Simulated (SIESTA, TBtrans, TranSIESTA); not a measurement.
# Green-function transport: point contact of two Al(111) tips, apexes (Al and Al) 2.86 Å apart as built, 3 x 3 cell (relaxed at zero bias, lead layers held), part 2 of 2

The experiment to be met: the first peak of the conductance histogram of aluminium at 4.2 K lies at about 0.8 G0 and is taken as a one-atom contact (Quantum properties of atomic-sized conductors (review, 2002), arXiv cond-mat/0208239). A study of how the conductance of point contact of two Al(111) tips, apexes (Al and Al) 2.86 Å apart as built, 3 x 3 cell (relaxed at zero bias, lead layers held) changes with the level of theory. The current runs along the third cell vector; the first and last atoms are layers of the leads.

SIESTA 5.4.2, TBtrans 5.4.2 and TranSIESTA 5.4.2; PBE, numerical atomic orbitals (SZP), PseudoDojo norm-conserving files converted to PSML; other levels are named step by step (the session's first sound run).

So far, transmission at the Fermi level: step 5 (T(E) at 0 V, case PBE, SZP, periodic) 1.08. Also open channels of the lead: step 5 12.1.

## (7) Transmission at zero bias, case basis SZ

This step: PBE, numerical atomic orbitals (SZ), PseudoDojo norm-conserving files converted to PSML; Hamiltonian of the periodic cell between leads' self-energies (TBtrans 5.4.2).

TBT.fdf reads:

```
TS.Voltage 0 eV
TBT.HS DEV.TSHS
%block TBT.k
  4 0 0 0.0
  0 4 0 0.0
  0 0 1 0.0
%endblock TBT.k
%block TBT.Contour.line
  from -1.02 eV to 1.02 eV
  delta 0.04 eV
  method mid-rule
%endblock TBT.Contour.line
TBT.T.Bulk true
TBT.DOS.Gf true
TBT.T.Eig 5
TBT.Elecs.Eta 0.0001 eV
%include DEV.fdf
```

Started as:

```bash
> OMP_NUM_THREADS=1 mpirun -n 8 tbtrans TBT.fdf > sz.tbt0.out
```

Elapsed: 18 s, on 8 MPI ranks of Arm Neoverse N1, shared host; peak memory 0.37 GiB.

One spin. The transmission by energy, zero at the Fermi level:

energy (eV), transmission and a bar from the least value:
```
   -1.000       0.98 
   -0.960       0.99 
   -0.880       0.99 #
   -0.840       0.99 #
   -0.800       0.99 #
   -0.720       1.00 #
   -0.680       1.00 ##
   -0.640       1.01 ##
   -0.560       1.02 ###
   -0.520       1.01 ##
   -0.440       1.01 ##
   -0.400       1.02 ##
   -0.360       1.02 ###
   -0.280       1.04 ####
   -0.240       1.06 #####
   -0.200       1.07 #######
   -0.120       1.11 #########
   -0.080       1.17 ##############
   -0.040       1.05 #####
    0.000       1.08 #######
    0.040       1.10 #########
    0.080       1.13 ###########
    0.120       1.14 ############
    0.200       1.16 #############
    0.240       1.17 ##############
    0.280       1.18 ##############
    0.360       1.19 ################
    0.400       1.20 ################
    0.440       1.21 #################
    0.520       1.23 ###################
    0.560       1.20 ################
    0.640       1.22 #################
    0.680       1.23 ##################
    0.720       1.25 ####################
    0.800       1.30 ########################
    0.840       1.32 #########################
    0.880       1.33 ##########################
    0.960       1.37 #############################
    1.000       1.39 ##############################
```

The conductance is 1.09 G0, within 0.5 % of that of the case PBE, SZP, periodic. The largest eigenchannels at the Fermi level pass 0.91, 0.095 and 0.077 (means over the transverse mesh).

## (8) The junction at zero bias, case basis DZP

This step: PBE, numerical atomic orbitals (DZP), PseudoDojo norm-conserving files converted to PSML; periodic run of the junction (SIESTA 5.4.2).

Changed here: basis DZP. A smaller basis is cheaper as a rule and a larger one more complete; the conductance shows what that is worth. The electrode was run again at this level first.

DEV.fdf reads:

```
SystemLabel DEV
NumberOfAtoms 71
NumberOfSpecies 1
%block ChemicalSpeciesLabel
  1 13 Al
%endblock ChemicalSpeciesLabel
LatticeConstant 1.0 Ang
%block LatticeVectors
  8.570134 0.000000 0.000000
  4.285067 7.421954 0.000000
  0.000000 0.000000 25.951701
%endblock LatticeVectors
AtomicCoordinatesFormat Ang
%block AtomicCoordinatesAndAtomicSpecies
  0.000000 0.000000 1.166248 1
  1.428356 2.473985 1.166248 1
  2.856711 4.947969 1.166248 1
  2.856711 0.000000 1.166248 1
  4.285067 2.473985 1.166248 1
  5.713423 4.947969 1.166248 1
  5.713423 0.000000 1.166248 1
  7.141778 2.473985 1.166248 1
  8.570134 4.947969 1.166248 1
  1.428356 0.824662 3.498743 1
  2.856711 3.298646 3.498743 1
  4.285067 5.772631 3.498743 1
  4.285067 0.824662 3.498743 1
  5.713423 3.298646 3.498743 1
  7.141778 5.772631 3.498743 1
  7.141778 0.824662 3.498743 1
  8.570134 3.298646 3.498743 1
  9.998490 5.772631 3.498743 1
  2.856711 1.649323 5.831238 1
  4.285067 4.123308 5.831238 1
  5.713423 6.597292 5.831238 1
  5.713423 1.649323 5.831238 1
  7.141778 4.123308 5.831238 1
  8.570134 6.597292 5.831238 1
  8.570134 1.649323 5.831238 1
  9.998490 4.123308 5.831238 1
  11.426846 6.597292 5.831238 1
  5.713423 5.029042 8.137052 1
  4.214856 2.433448 8.137052 1
  7.211990 2.433449 8.137052 1
  5.713423 3.298646 10.346143 1
  5.713423 3.298646 13.264797 1
  5.713423 5.036429 15.475937 1
  4.208458 2.429755 15.475938 1
  7.218387 2.429755 15.475938 1
  2.856711 1.649323 17.787969 1
  4.285067 4.123308 17.787969 1
  5.713423 6.597292 17.787969 1
  5.713423 1.649323 17.787969 1
  7.141778 4.123308 17.787969 1
  8.570134 6.597292 17.787969 1
  8.570134 1.649323 17.787969 1
  9.998490 4.123308 17.787969 1
  11.426846 6.597292 17.787969 1
  0.000000 0.000000 20.120464 1
  1.428356 2.473985 20.120464 1
  2.856711 4.947969 20.120464 1
  2.856711 0.000000 20.120464 1
  4.285067 2.473985 20.120464 1
  5.713423 4.947969 20.120464 1
  5.713423 0.000000 20.120464 1
  7.141778 2.473985 20.120464 1
  8.570134 4.947969 20.120464 1
  1.428356 0.824662 22.452959 1
  2.856711 3.298646 22.452959 1
  4.285067 5.772631 22.452959 1
  4.285067 0.824662 22.452959 1
  5.713423 3.298646 22.452959 1
  7.141778 5.772631 22.452959 1
  7.141778 0.824662 22.452959 1
  8.570134 3.298646 22.452959 1
  9.998490 5.772631 22.452959 1
  2.856711 1.649323 24.785454 1
  4.285067 4.123308 24.785454 1
  5.713423 6.597292 24.785454 1
  5.713423 1.649323 24.785454 1
  7.141778 4.123308 24.785454 1
  8.570134 6.597292 24.785454 1
  8.570134 1.649323 24.785454 1
  9.998490 4.123308 24.785454 1
  11.426846 6.597292 24.785454 1
%endblock AtomicCoordinatesAndAtomicSpecies
XC.Functional GGA
XC.Authors PBE
PAO.BasisSize DZP
PAO.EnergyShift 0.01 Ry
PAO.SplitNorm 0.15
Mesh.Cutoff 250 Ry
ElectronicTemperature 300 K
Spin non-polarized
MaxSCFIterations 200
SCF.MustConverge true
SCF.DM.Tolerance 0.0001
SCF.H.Tolerance 0.001 eV
SCF.Mixer.Method Pulay
SCF.Mixer.Weight 0.05
SCF.Mixer.History 10
WriteMullikenPop 1
%block kgrid.MonkhorstPack
  4 0 0 0.0
  0 4 0 0.0
  0 0 2 0.0
%endblock kgrid.MonkhorstPack
%block TS.Elecs
  Left
  Right
%endblock TS.Elecs
%block TS.Elec.Left
  HS ELEC.TSHS
  chemical-potential Left
  semi-inf-direction -A3
  electrode-position 1
  bulk false
  Eta 0.0001 eV
  Out-of-core true
  tbt.Out-of-core false
%endblock TS.Elec.Left
%block TS.Elec.Right
  HS ELEC.TSHS
  chemical-potential Right
  semi-inf-direction +A3
  electrode-position end -1
  bulk false
  Eta 0.0001 eV
  Out-of-core true
  tbt.Out-of-core false
%endblock TS.Elec.Right
%block TS.ChemPots
  Left
  Right
%endblock TS.ChemPots
%block TS.ChemPot.Left
  mu V/2
  contour.eq
    begin
      C-Left
      T-Left
    end
%endblock TS.ChemPot.Left
%block TS.Contour.C-Left
  part circle
  from -30.0 eV + V/2 to -10 kT + V/2
  points 25
  method g-legendre
%endblock TS.Contour.C-Left
%block TS.Contour.T-Left
  part tail
  from prev to inf
  points 10
  method g-fermi
%endblock TS.Contour.T-Left
%block TS.ChemPot.Right
  mu -V/2
  contour.eq
    begin
      C-Right
      T-Right
    end
%endblock TS.ChemPot.Right
%block TS.Contour.C-Right
  part circle
  from -30.0 eV - V/2 to -10 kT - V/2
  points 25
  method g-legendre
%endblock TS.Contour.C-Right
%block TS.Contour.T-Right
  part tail
  from prev to inf
  points 10
  method g-fermi
%endblock TS.Contour.T-Right
TS.Elecs.Neglect.Principal true
TS.Contours.Eq.Pole 2.5 eV
%block TS.Contours.nEq
  neq
%endblock TS.Contours.nEq
%block TS.Contour.nEq.neq
  part line
  from -|V|/2 - 5 kT to |V|/2 + 5 kT
  delta 0.02 eV
  method mid-rule
%endblock TS.Contour.nEq.neq
SaveElectrostaticPotential true
DM.UseSaveDM true
SolutionMethod diagon
TS.HS.Save true
```

Started as:

```bash
> OMP_NUM_THREADS=1 mpirun -n 8 siesta DEV.fdf > dzp.scf0.out
```

Run time: 9.6 min. Hardware: 8 MPI ranks; peak memory 2.9 GiB.

The largest force on an atom between the electrode layers is 0.40 eV/Å; atoms there that the relaxation held count too.

## (9) Transmission at zero bias, case basis DZP

This step: PBE, numerical atomic orbitals (DZP), PseudoDojo norm-conserving files converted to PSML; Hamiltonian of the periodic cell between leads' self-energies (TBtrans 5.4.2).

TBT.fdf is that of step 7.

Started as:

```bash
> OMP_NUM_THREADS=1 mpirun -n 8 tbtrans TBT.fdf > dzp.tbt0.out
```

The job ended after 8.6 min (8 MPI ranks; peak memory 1.2 GiB).

One spin. Table of transmission by energy, zero at the Fermi level:

energy (eV), transmission and a bar from the least value:
```
   -1.000       0.94 
   -0.920       0.96 #
   -0.880       0.96 #
   -0.800       0.97 #
   -0.720       0.96 #
   -0.640       0.97 ##
   -0.600       0.98 ##
   -0.520       0.99 ##
   -0.440       1.00 ###
   -0.360       1.01 ####
   -0.320       1.02 ####
   -0.240       1.06 ######
   -0.160       1.10 ########
   -0.120       1.16 ############
   -0.040       1.06 ######
    0.000       1.07 #######
    0.040       1.09 ########
    0.120       1.13 ##########
    0.160       1.15 ###########
    0.240       1.18 #############
    0.320       1.19 #############
    0.360       1.17 ############
    0.440       1.18 #############
    0.520       1.21 ##############
    0.600       1.24 ################
    0.640       1.26 #################
    0.720       1.30 ####################
    0.800       1.37 #######################
    0.880       1.42 ##########################
    0.920       1.44 ###########################
    1.000       1.49 ##############################
```

The conductance is 1.08 G0, 0.81 % under that of the case PBE, SZP, periodic. The largest eigenchannels at the Fermi level pass 0.90, 0.10 and 0.070 (means over the transverse mesh).

## (10) Self-consistent junction, 0 V, case functional LDA

This step: LDA, numerical atomic orbitals (SZP), PseudoDojo norm-conserving files converted to PSML; periodic run of the junction (SIESTA 5.4.2).

Changed here: functional LDA. The functional moves the levels of the channel against the Fermi level. The electrode was run again at this level first.

Changes to DEV.fdf since step 8:

```diff
@@ -86,5 +86,5 @@
 %endblock AtomicCoordinatesAndAtomicSpecies
-XC.Functional GGA
-XC.Authors PBE
-PAO.BasisSize DZP
+XC.Functional LDA
+XC.Authors PW92
+PAO.BasisSize SZP
 PAO.EnergyShift 0.01 Ry
```

Started as:

```bash
> OMP_NUM_THREADS=1 mpirun -n 8 siesta DEV.fdf > lda.scf0.out
```

The job ended after 5.1 min (8 MPI ranks; peak memory 2.5 GiB).

The largest force on an atom between the electrode layers is 0.46 eV/Å; atoms there that the relaxation held count too.

## (11) Transmission at zero bias, case functional LDA

This step: LDA, numerical atomic orbitals (SZP), PseudoDojo norm-conserving files converted to PSML; Hamiltonian of the periodic cell between leads' self-energies (TBtrans 5.4.2).

TBT.fdf is that of step 9.

Started as:

```bash
> OMP_NUM_THREADS=1 mpirun -n 8 tbtrans TBT.fdf > lda.tbt0.out
```

The job ended after 3 min (8 MPI ranks; peak memory 0.77 GiB).

One spin. Table of transmission by energy, zero at the Fermi level:

energy (eV), transmission and a bar from the least value:
```
   -1.000       0.98 
   -0.960       0.99 
   -0.880       1.00 #
   -0.840       1.01 #
   -0.800       1.01 ##
   -0.720       1.00 #
   -0.680       1.01 #
   -0.640       1.01 ##
   -0.560       1.02 ##
   -0.520       1.03 ###
   -0.440       1.04 ###
   -0.400       1.05 ####
   -0.360       1.05 ####
   -0.280       1.08 #####
   -0.240       1.09 ######
   -0.200       1.11 #######
   -0.120       1.16 #########
   -0.080       1.20 ############
   -0.040       1.10 ######
    0.000       1.11 #######
    0.040       1.13 ########
    0.080       1.15 #########
    0.120       1.17 ##########
    0.200       1.22 #############
    0.240       1.23 #############
    0.280       1.24 ##############
    0.320       1.27 ###############
    0.360       1.21 ############
    0.400       1.21 ############
    0.440       1.22 #############
    0.520       1.25 ##############
    0.560       1.27 ###############
    0.640       1.31 #################
    0.680       1.33 ##################
    0.720       1.37 ####################
    0.800       1.42 #######################
    0.840       1.45 ########################
    0.880       1.47 ##########################
    0.960       1.52 #############################
    1.000       1.55 ##############################
```

The conductance is 1.13 G0, 3.4 % over that of the case PBE, SZP, periodic. The largest eigenchannels at the Fermi level pass 0.93, 0.11 and 0.076 (means over the transverse mesh).

## (12) Transmission at zero bias, case transverse k mesh 1×1

This step: PBE, numerical atomic orbitals (SZP), PseudoDojo norm-conserving files converted to PSML; Hamiltonian of the periodic cell between leads' self-energies (TBtrans 5.4.2).

Changed here: transverse k mesh 1×1. Tunnelling and scattering vary across the zone, so the transverse mesh is tested.

Changes to TBT.fdf since step 11:

```diff
@@ -3,4 +3,4 @@
 %block TBT.k
-  4 0 0 0.0
-  0 4 0 0.0
+  1 0 0 0.0
+  0 1 0 0.0
   0 0 1 0.0
```

Started as:

```bash
> OMP_NUM_THREADS=1 mpirun -n 8 tbtrans TBT.fdf > gamma.tbt0.out
```

Run time: 22 s. Hardware: 8 MPI ranks; peak memory 0.77 GiB.

One spin. Transmission against energy, zero at the Fermi level:

```csv
energy (eV),transmission
-1.000,0.898
-0.920,0.935
-0.840,0.991
-0.800,0.891
-0.720,0.751
-0.600,0.864
-0.520,0.955
-0.440,1.02
-0.320,1.06
-0.240,1.07
-0.160,1.07
-0.040,1.07
0.000,1.07
0.040,1.07
0.160,1.08
0.240,1.11
0.320,1.12
0.440,1.23
0.520,1.27
0.600,1.29
0.720,1.34
0.800,1.38
0.920,1.45
1.000,1.50
```

The conductance is 1.07 G0, 1.9 % under that of the case PBE, SZP, periodic. The largest eigenchannels at the Fermi level pass 0.90, 0.083 and 0.083.

## (13) Self-consistent junction, 0 V

This step: PBE, numerical atomic orbitals (SZP), PseudoDojo norm-conserving files converted to PSML; open system by non-equilibrium Green functions (TranSIESTA 5.4.2).

Changed here: open boundaries. A periodic run needs no contour and no self-energies in its cycle; at zero bias it agrees with the open one where the leads screen well.

Changes to DEV.fdf since step 10:

```diff
@@ -86,4 +86,4 @@
 %endblock AtomicCoordinatesAndAtomicSpecies
-XC.Functional LDA
-XC.Authors PW92
+XC.Functional GGA
+XC.Authors PBE
 PAO.BasisSize SZP
@@ -96,4 +96,6 @@
 SCF.MustConverge true
-SCF.DM.Tolerance 0.0001
-SCF.H.Tolerance 0.001 eV
+SCF.DM.Tolerance 0.002
+SCF.H.Tolerance 0.03 eV
+TS.SCF.DM.Tolerance 0.0001
+TS.SCF.H.Tolerance 2.205e-04 Ry
 SCF.Mixer.Method Pulay
@@ -188,3 +190,5 @@
 DM.UseSaveDM true
-SolutionMethod diagon
-TS.HS.Save true
+SolutionMethod transiesta
+TS.Voltage 0 eV
+TS.SCF.dQ.Converge false
+TS.Contours.nEq.Eta 0.005 eV
```

Started as:

```bash
> OMP_NUM_THREADS=1 mpirun -n 8 siesta DEV.fdf > open.scf0.out
```

Elapsed: 8.6 min, on 8 MPI ranks; peak memory 2.6 GiB.

The run finished with changed settings (negf = true); it serves as a test.

The cycle met its tolerances with 1.2 electrons missing, so this case is not a sound solution and its transmission is not used. The charge balance is the check that shows it.

## (14) Transmission at zero bias

This step: PBE, numerical atomic orbitals (SZP), PseudoDojo norm-conserving files converted to PSML; open system by non-equilibrium Green functions (TBtrans 5.4.2).

Changes to TBT.fdf since step 12:

```diff
@@ -1,6 +1,5 @@
 TS.Voltage 0 eV
-TBT.HS DEV.TSHS
 %block TBT.k
-  1 0 0 0.0
-  0 1 0 0.0
+  4 0 0 0.0
+  0 4 0 0.0
   0 0 1 0.0
```

Started as:

```bash
> OMP_NUM_THREADS=1 mpirun -n 8 tbtrans TBT.fdf > open.tbt0.out
```

Wall time 3 min (8 MPI ranks); peak memory 0.77 GiB.

The run finished with changed settings (negf = true); it serves as a test.

The cycle met its tolerances with 1.2 electrons missing, so this case is not a sound solution and its transmission is not used. The charge balance is the check that shows it.

Side by side:

| quantity | this run | sound run | difference |
| --- | --- | --- | --- |
| transmission at the Fermi level | 1.0306 | 1.0814 | -0.0507 |
| conductance (G₀) | 1.0443 | 1.0884 | -0.0441 |

## (15) Levels compared

This step: transmission of one junction over levels of basis, functional and code, with cost (SIESTA post-processed).

The levels are set side by side. They share one geometry, unless a row names other leads, so they differ by the settings that each row names.

Times from shared hosts; unsound rungs are left out. Ladder, by row:

```csv
level,program,"T at E_F, sum over listed spins",conductance (G0),r.m.s. of T(E) from the first row,"core-minutes, all zero-bias steps"
"PBE, SZP, periodic",TBtrans,1.081,1.088,0,69.32
basis SZ,TBtrans,1.076,1.089,0.04539,9.86
basis DZP,TBtrans,1.07,1.08,0.01113,152.9
functional LDA,TBtrans,1.111,1.126,0.04018,68.38
transverse k mesh 1×1,TBtrans,1.067,1.068,0.07321,48.26
```

1e-10 stands for smaller values and for energies where a level's lead has no channel. The transmission by energy, zero at the Fermi level:

```csv
energy (eV),"PBE, SZP, periodic",basis SZ,basis DZP,functional LDA,transverse k mesh 1×1
-1.000,0.954,0.982,0.943,0.979,0.898
-0.920,0.967,0.992,0.958,0.993,0.935
-0.800,0.975,0.995,0.970,1.01,0.891
-0.680,0.975,1.00,0.969,1.01,0.776
-0.600,0.982,1.02,0.977,1.01,0.864
-0.520,0.992,1.01,0.986,1.03,0.955
-0.400,1.02,1.02,1.00,1.05,1.04
-0.280,1.05,1.04,1.04,1.08,1.07
-0.200,1.09,1.07,1.07,1.11,1.07
-0.120,1.20,1.11,1.16,1.16,1.07
0.000,1.08,1.08,1.07,1.11,1.07
0.120,1.14,1.14,1.13,1.17,1.08
0.200,1.18,1.16,1.16,1.22,1.09
0.280,1.23,1.18,1.20,1.24,1.11
0.400,1.18,1.20,1.17,1.21,1.19
0.520,1.22,1.23,1.21,1.25,1.27
0.600,1.25,1.20,1.24,1.29,1.29
0.680,1.29,1.23,1.28,1.33,1.33
0.800,1.37,1.30,1.37,1.42,1.38
0.920,1.45,1.35,1.44,1.50,1.45
1.000,1.50,1.39,1.49,1.55,1.50
```

## (16) Results

```json
{"conductance, PBE, SZP, periodic": "1.09 G₀", "conductance, basis SZ": "1.09 G₀", "conductance, basis DZP": "1.08 G₀", "conductance, functional LDA": "1.13 G₀", "conductance, transverse k mesh 1×1": "1.07 G₀", "largest force component left on a free atom in the relaxation shown, at its settings": "0.0128 eV/Å"}
```

What this shows: With T(E) at one k-point, a test of sampling and no level, the conductance is 1.07 G0. The conductance is 1.08 G0 by basis DZP and spans 1.08 (basis DZP) to 1.13 G0 (functional LDA) over the 4 levels of the ladder counted here; side tests aren't counted. So the choice hardly matters here. Against the experiment, the case PBE, SZP, periodic gives 1.09 G0, which is higher; 0 of the 5 cases fall between 0.7 and 0.9 G0. A histogram averages over many geometries, of which this is one. Among rungs that give a conductance the cost spans 9.9 to 153 core-minutes on shared hosts, where costs within about 30 % count as alike and the number of cycles enters too; among the ladder's rungs the cheapest within 10 % of the conductance by PBE, SZP, periodic is basis SZ, a match at the Fermi level that need not hold over the whole curve. The lower face lies in the electrode layer itself, so the junction's own Hamiltonian is kept there and the leads enter by their self-energies alone. T(E) is not on one transverse mesh throughout (4×4 and 1×1), so differences between cases hold the meshes' errors too. After the relaxation the apexes stand 2.92 Å apart. Of the session's 20 records, 6 are not shown: repeated electrode runs and relaxations, cycles of the same form as earlier ones, some side tests of settings, or summaries that rest on unsound runs.

[Logs are printed without paths, hosts, clocks, repeated set-up lines and the standing remarks that a program may print on its own settings, such as how far it seeks lower states.]

[Hosts, paths, dates, database ids (printed as entryN), source tags and the programs' standing remarks are cut or masked in the printed files.]
